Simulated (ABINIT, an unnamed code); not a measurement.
# GeS (Pnma): bands and cutoff in G0W0 with ABINIT, part 2 of 2

Wanted: a converged G0W0 gap of GeS (Pnma), or an estimate of the limit.

ABINIT 10.8.3; PBE and many-body steps on it, plane waves. Known limits of the many-body steps: not at the basis limit; no spin-orbit coupling; coarse k mesh.

So far. Step 3 (Screening, 1×4×4 mesh, 98 bands, screening to 76.2 eV): Local fields lower ε∞ by 14 %. On a Γ-centred mesh this coarse the value itself is usually too large, while a short band sum pulls it down. Step 4 (98 bands, 76.2 eV): The gap on the mesh goes from 1.13 eV to 1.71 eV, a correction of +0.57 eV.

### Step 6. 193 bands, 141.5 eV

This step: G0W0 on PBE, plane waves, norm-conserving pseudopotentials.

Input file run.abi:

```
acell 3*1.0 Angstrom
rprim 
  10.481000000000 0.000000000000 0.000000000000
  0.000000000000 3.646000000000 0.000000000000
  0.000000000000 0.000000000000 4.299000000000
ntypat 2
znucl 32 16
natom 8
typat 1 1 1 1 2 2 2 2
xred 
  0.122100000000 0.250000000000 0.127700000000
  0.377900000000 0.750000000000 0.627700000000
  0.622100000000 0.250000000000 0.372300000000
  0.877900000000 0.750000000000 0.872300000000
  0.849500000000 0.250000000000 0.502300000000
  0.650500000000 0.750000000000 0.002300000000
  0.349500000000 0.250000000000 0.997700000000
  0.150500000000 0.750000000000 0.497700000000
pp_dirpath "pseudos"
pseudos "Ge.upf, S.upf"
ecut 56
ngkpt 1 4 4
nshiftk 1
shiftk 0 0 0
kptopt 1
chksymbreak 0
istwfk *1
occopt 1
irdwfk 1
optdriver 4
nband 193
gwcalctyp 0
ecutsigx 56
symsigma 1
nkptgw 1
kptgw 
  0.0000000000 0.0000000000 0.0000000000
bdgw 
  55 58
ecuteps 5.2
irdscr 1
ppmodel 1
indata_prefix "in"
outdata_prefix "out"
tmpdata_prefix "tmp"
```

On the command line:

```
OMP_NUM_THREADS=1 mpirun -n 16 abinit run.abi > log
```

Numbers of over 12 decimals in the logs are rounded to 6 here.

Log:

```text
.Version 10.8.3 of ABINIT. v10.8.2 released Aug 2026.

 Symmetries : space group Pn m a (# 62); Bravais oP (primitive ortho.)
[... echo of the input left out ...]
== DATASET  1 ==================================================================
-   mpi_nproc: 16, omp_nthreads: 1 (-1 if OMP is not activated)

--- !DatasetInfo
iteration_state: {dtset: 1, }
dimensions: {natom: 8, nkpt: 9, mband: 193, nsppol: 1, nspinor: 1, nspden: 1, mpw: 22228, }
cutoff_energies: {ecut:  56.0, pawecutdg:  -1.0, }
electrons: {nelect:   1.12000000E+02, charge:   0.00000000E+00, occopt:   1.00000000E+00, tsmear:   1.00000000E-02, }

 SIGMA: Calculation of the GW corrections

 Based on a program developped by R.W. Godby, V. Olevano, G. Onida, and L. Reining.
 Incorporated in ABINIT by V. Olevano, G.-M. Rignanese, and M. Torrent.
.Using double precision arithmetic ; gwpc =  8

[... cell and pseudopotentials left out ...]
--------------------------------------------------------------------------------

 ==== K-mesh for the wavefunctions ====
 Number of points in the irreducible wedge :     9
[... list of points left out ...]
 Together with  8 symmetry operations and time-reversal symmetry
 yields    16 points in the full Brillouin Zone.

 ==== Q-mesh for screening function ====
 Number of points in the irreducible wedge :     9
[... list of points left out ...]
 Together with  8 symmetry operations and time-reversal symmetry
 yields    16 points in the full Brillouin Zone.

 vcoul_init : cutoff-mode = AUXILIARY_FUNCTION
 q-points for optical limit:   1
     1)      0.000010    0.000020    0.000030
 setmesh: FFT mesh size selected  =   144x   50x   60
          total number of points  =       432000

 Number of electrons calculated from density =  112.0000; Expected =  112.0000
[...]
number of k-points in IBZ                           9
 number of q-points in IBZ                           9
 number of symmetry operations                       8
 number of k-points in BZ                           16
 number of q-points in BZ                           16
 number of frequencies for dSigma/dE                 9
 frequency step for dSigma/dE [eV]                0.25
 number of omega for Sigma on real axis              0
 max omega for Sigma on real axis  [eV]           0.00
 zcut for avoiding poles [eV]                     0.10

 EPSILON^-1 parameters (SCR file):
 dimension of the eps^-1 matrix on file            635
 dimension of the eps^-1 matrix used               635
 number of plane-waves for wavefunctions         22179
 number of bands                                   193
 number of q-points in IBZ                           9
 number of frequencies                               2
 number of real frequencies                          1
 number of imag frequencies                          1

 matrix elements of self-energy operator (all in [eV])

 Perturbative Calculation

--- !SelfEnergy_ee
iteration_state: {dtset: 1, }
kpoint     : [   0.000,    0.000,    0.000, ]
spin       : 1
KS_gap     :    1.131
QP_gap     :    1.691
Delta_QP_KS:    0.560
data: !SigmaeeData |
     Band     E0 <VxcDFT>   SigX SigC(E0)      Z dSigC/dE  Sig(E)    E-E0       E
       55   4.583 -12.823 -15.086   1.950   0.774  -0.292 -13.065  -0.242   4.341
       56   5.423 -13.494 -15.302   1.641   0.775  -0.290 -13.624  -0.130   5.293
       57   6.554 -11.378  -7.293  -3.543   0.794  -0.259 -10.948   0.430   6.984
       58   8.008 -11.105  -6.965  -3.637   0.795  -0.258 -10.705   0.400   8.408

== END DATASET(S) ==============================================================
================================================================================

 -outvars: echo values of variables after computation  --------
           etotal      0.0000000000E+00
            nband         193
             nkpt           9
          spgroup          62
 [... the other variables as echoed above ...]

 Calculation completed.
```

Hardware: 16 MPI ranks of Arm Neoverse V1, shared host.

This step gave:

- G0W0 gap on the points computed: 1.691 eV
- starting gap on the mesh: 1.131 eV
- k of the valence top: 0, 0, 0
- k of the conduction bottom: 0, 0, 0
- Z at the valence top: 0.775
- Z at the conduction bottom: 0.794
- least direct G0W0 gap on the computed points: 1.691 eV

Against G0W0 in ABINIT (1×4×4 mesh, 98 bands, screening to 76.2 eV, Godby-Needs plasmon pole), the gap moves by −0.014 eV.

### Step 7. Screening, 1×4×4 mesh, 392 bands, screening to 217.7 eV

This step: RPA screening on PBE, plane waves, norm-conserving pseudopotentials.

run.abi, as its differences from that of step 6:

```diff
@@ -29,15 +29,8 @@
 irdwfk 1
-optdriver 4
-nband 193
-gwcalctyp 0
-ecutsigx 56
-symsigma 1
-nkptgw 1
-kptgw 
-  0.0000000000 0.0000000000 0.0000000000
-bdgw 
-  55 58
-ecuteps 5.2
-irdscr 1
-ppmodel 1
+optdriver 3
+nband 392
+ecuteps 8
+inclvkb 2
+awtr 1
+symchi 1
 indata_prefix "in"
@@ -45 +38,2 @@
 tmpdata_prefix "tmp"
+gwmem 10
```

Log:

```text
.Version 10.8.3 of ABINIT. v10.8.2 released Aug 2026.

 Symmetries : space group Pn m a (# 62); Bravais oP (primitive ortho.)
[... echo of the input left out ...]
== DATASET  1 ==================================================================
-   mpi_nproc: 16, omp_nthreads: 1 (-1 if OMP is not activated)

--- !DatasetInfo
iteration_state: {dtset: 1, }
dimensions: {natom: 8, nkpt: 9, mband: 392, nsppol: 1, nspinor: 1, nspden: 1, mpw: 22228, }
cutoff_energies: {ecut:  56.0, pawecutdg:  -1.0, }
[...]
--------------------------------------------------------------------------------
[... chi0 elements left out ...]
 For q-point:  0.000010 0.000020 0.000030
  dielectric constant =  11.8407
  dielectric constant without local fields =  13.6904

  Average fulfillment of the sum rule on Im[epsilon] for q-point    1 :     46.87  [%]
[... wings left out ...]
  q-point number  2        q = ( 0.000000, 0.250000, 0.000000) [r.l.u.]
--------------------------------------------------------------------------------
[... chi0 elements left out ...]
  Average fulfillment of the sum rule on Im[epsilon] for q-point    2 :     47.92  [%]

 [... 7 further q-points ...]
```

Numbers from this step:

```yaml
eps_infinity_with_local_fields_on_this_mesh_along_the_program_s_q_direction: 11.84
the_same_without_local_fields: 13.69
plasma_frequency: 30.66 eV
plane_waves_in_the_screening_matrix: 1203
```

### Step 8. 392 bands, 217.7 eV

This step: G0W0 on PBE, plane waves, norm-conserving pseudopotentials.

run.abi, as its differences from that of step 7:

```diff
@@ -29,8 +29,15 @@
 irdwfk 1
-optdriver 3
+optdriver 4
 nband 392
+gwcalctyp 0
+ecutsigx 56
+symsigma 1
+nkptgw 1
+kptgw 
+  0.0000000000 0.0000000000 0.0000000000
+bdgw 
+  55 58
 ecuteps 8
-inclvkb 2
-awtr 1
-symchi 1
+irdscr 1
+ppmodel 1
 indata_prefix "in"
```

Log:

```text
.Version 10.8.3 of ABINIT. v10.8.2 released Aug 2026.

 Symmetries : space group Pn m a (# 62); Bravais oP (primitive ortho.)
[... echo of the input left out ...]
== DATASET  1 ==================================================================
-   mpi_nproc: 16, omp_nthreads: 1 (-1 if OMP is not activated)

--- !DatasetInfo
iteration_state: {dtset: 1, }
dimensions: {natom: 8, nkpt: 9, mband: 392, nsppol: 1, nspinor: 1, nspden: 1, mpw: 22228, }
cutoff_energies: {ecut:  56.0, pawecutdg:  -1.0, }
[...]
56   5.423 -13.494 -15.302   1.208   0.774  -0.291 -13.959  -0.465   4.959
       57   6.554 -11.378  -7.293  -3.893   0.794  -0.260 -11.225   0.153   6.706
       58   8.008 -11.105  -6.965  -3.987   0.795  -0.258 -10.984   0.122   8.129

== END DATASET(S) ==============================================================
================================================================================

 -outvars: echo values of variables after computation  --------
           etotal      0.0000000000E+00
            nband         392
             nkpt           9
          spgroup          62
 [... the other variables as echoed above ...]

 Calculation completed.
```

Numbers from this step:

```
G0W0 gap on the points computed              : 1.747 eV
starting gap on the mesh                     : 1.131 eV
k of the valence top                         : 0, 0, 0
k of the conduction bottom                   : 0, 0, 0
least direct G0W0 gap on the computed points : 1.747 eV
```

Against G0W0 in ABINIT (1×4×4 mesh, 193 bands, screening to 141.5 eV, Godby-Needs plasmon pole), the gap moves by +0.056 eV.

### Step 9. Side by side

| run | mesh | bands | screening cutoff (eV) | DFT gap (eV) | gap on the mesh (eV) | direct (eV) | ε∞ used |
| --- | --- | --- | --- | --- | --- | --- | --- |
| 98 bands, 76.2 eV | 1×4×4 | 98 | 76.2 | 1.131 | 1.705 | 1.705 | 11.79 |
| 193 bands, 141.5 eV | 1×4×4 | 193 | 141.5 | 1.131 | 1.691 | 1.691 | 11.82 |
| 392 bands, 217.7 eV | 1×4×4 | 392 | 217.7 | 1.131 | 1.747 | 1.747 | 11.84 |

### Step 10. Results

```yaml
98_bands_76p2_ev: 1.705 eV
193_bands_141p5_ev: 1.691 eV
392_bands_217p7_ev: 1.747 eV
known_limits: not at the basis limit; no spin-orbit coupling; coarse k mesh
```

From the first rung to the last the gap moves by +0.04 eV. The gap turns back along the series, so no limit is drawn from it. In the G0W0 runs levels were corrected at 1 k point alone, so a gap called «on the mesh» is the least over those, and an edge elsewhere would be missed. The 1×4×4 mesh is coarse for this cell, which bears on the long-range parts of exchange and screening. The many-body steps are scalar-relativistic: spin-orbit coupling is not in them.

[Paths, hosts, dates, memory and timing lines, banners, echoed tables and standing remarks are left out of the program output.]

[Logs are printed without paths, hosts, clocks, repeated set-up lines and the standing remarks that a program may print on its own settings, such as how far it seeks lower states.]

[Runs of the session that timed out or met a known fault of the program may be left out.]

[Hosts, paths, dates, database ids (printed as entryN), source tags and the programs' standing remarks are cut or masked in the printed files.]

[G0W0 gaps are taken among the corrected bands and points alone; a level outside them can change the order at an edge.]

[Where the unnamed code stands beside ABINIT at settings called matched, ABINIT's density can come from a denser mesh and the files from another edition; pairs whose starting gaps differed by over 0.03 eV were left out, so agreement reads better than it is.]
